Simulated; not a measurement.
Some values are withheld and marked by numbers in brackets.

```
! title: Magnetic state of Al2CoO4 from several starts
! method: PBE with U = 3.5 eV on Co d; plane-wave spin-polarised DFT, collinear, default PAW files, self-consistent single point (and 2 further levels or steps)
! program: unnamed code
! settings of one run: cutoff 420 eV, 6×6×6 k-mesh, Fermi-Dirac occupations, smearing width 0.02 eV, start orbitals atoms
! cost: 4 runs, 3.3 min in all on 4 threads of Arm Neoverse V2, shared host (the runs of this entry)
! notes: In doubt: warnings of the run leave room for a lower electronic state (in some of the runs), so energies may not be the lowest and differences between runs may mislead. Functional: PBE with U = 3.5 eV on Co d. The cell is a computed entry of a database, at its computed volume; whether it is the phase that this substance takes at low temperature was not checked, so the results belong to this structure alone
! lowest state found: antiferromagnetic (initial antiferro +−)
! largest site moment in that state: [1]
! net moment a cell in that state: 0 μB
! next state: ferromagnetic, 11.9 meV a magnetic atom higher
CELL_PARAMETERS angstrom
0.00000 4.04020 4.04020
4.04020 0.00000 4.04020
4.04020 4.04020 0.00000
ATOMIC_POSITIONS crystal
Al 0.62500 0.12500 0.62500
Al 0.12500 0.62500 0.62500
Al 0.62500 0.62500 0.12500
Al 0.62500 0.62500 0.62500
Co 0.00000 0.00000 0.00000
Co 0.25000 0.25000 0.25000
O 0.38947 0.83158 0.38947
O 0.86053 0.86053 0.86053
O 0.38947 0.38947 0.83158
O 0.83158 0.38947 0.38947
O 0.41842 0.86053 0.86053
O 0.86053 0.86053 0.41842
O 0.38947 0.38947 0.38947
O 0.86053 0.41842 0.86053
```

**Question.** What are the withheld values?

[1] largest site moment in that state (Al2CoO4): 2.44 μB. Of the runs that finished, the antiferromagnetic state from the start «antiferro +−» lies lowest, with moments up to 2.44 μB, 12 meV a magnetic atom below the next, a ferromagnetic state.

[Logs and program files are shortened in this print: banners, set-up blocks, solver, clock and traceback lines can be left out without a mark of their own.]

[Logs are printed without paths, hosts, clocks, repeated set-up lines and the standing remarks that a program may print on its own settings, such as how far it seeks lower states.]

[Hosts, paths, dates, database ids (printed as entryN), source tags and the programs' standing remarks are cut or masked in the printed files.]

[Where a cell is said to come from a database of computed structures, the database is the Materials Project.]
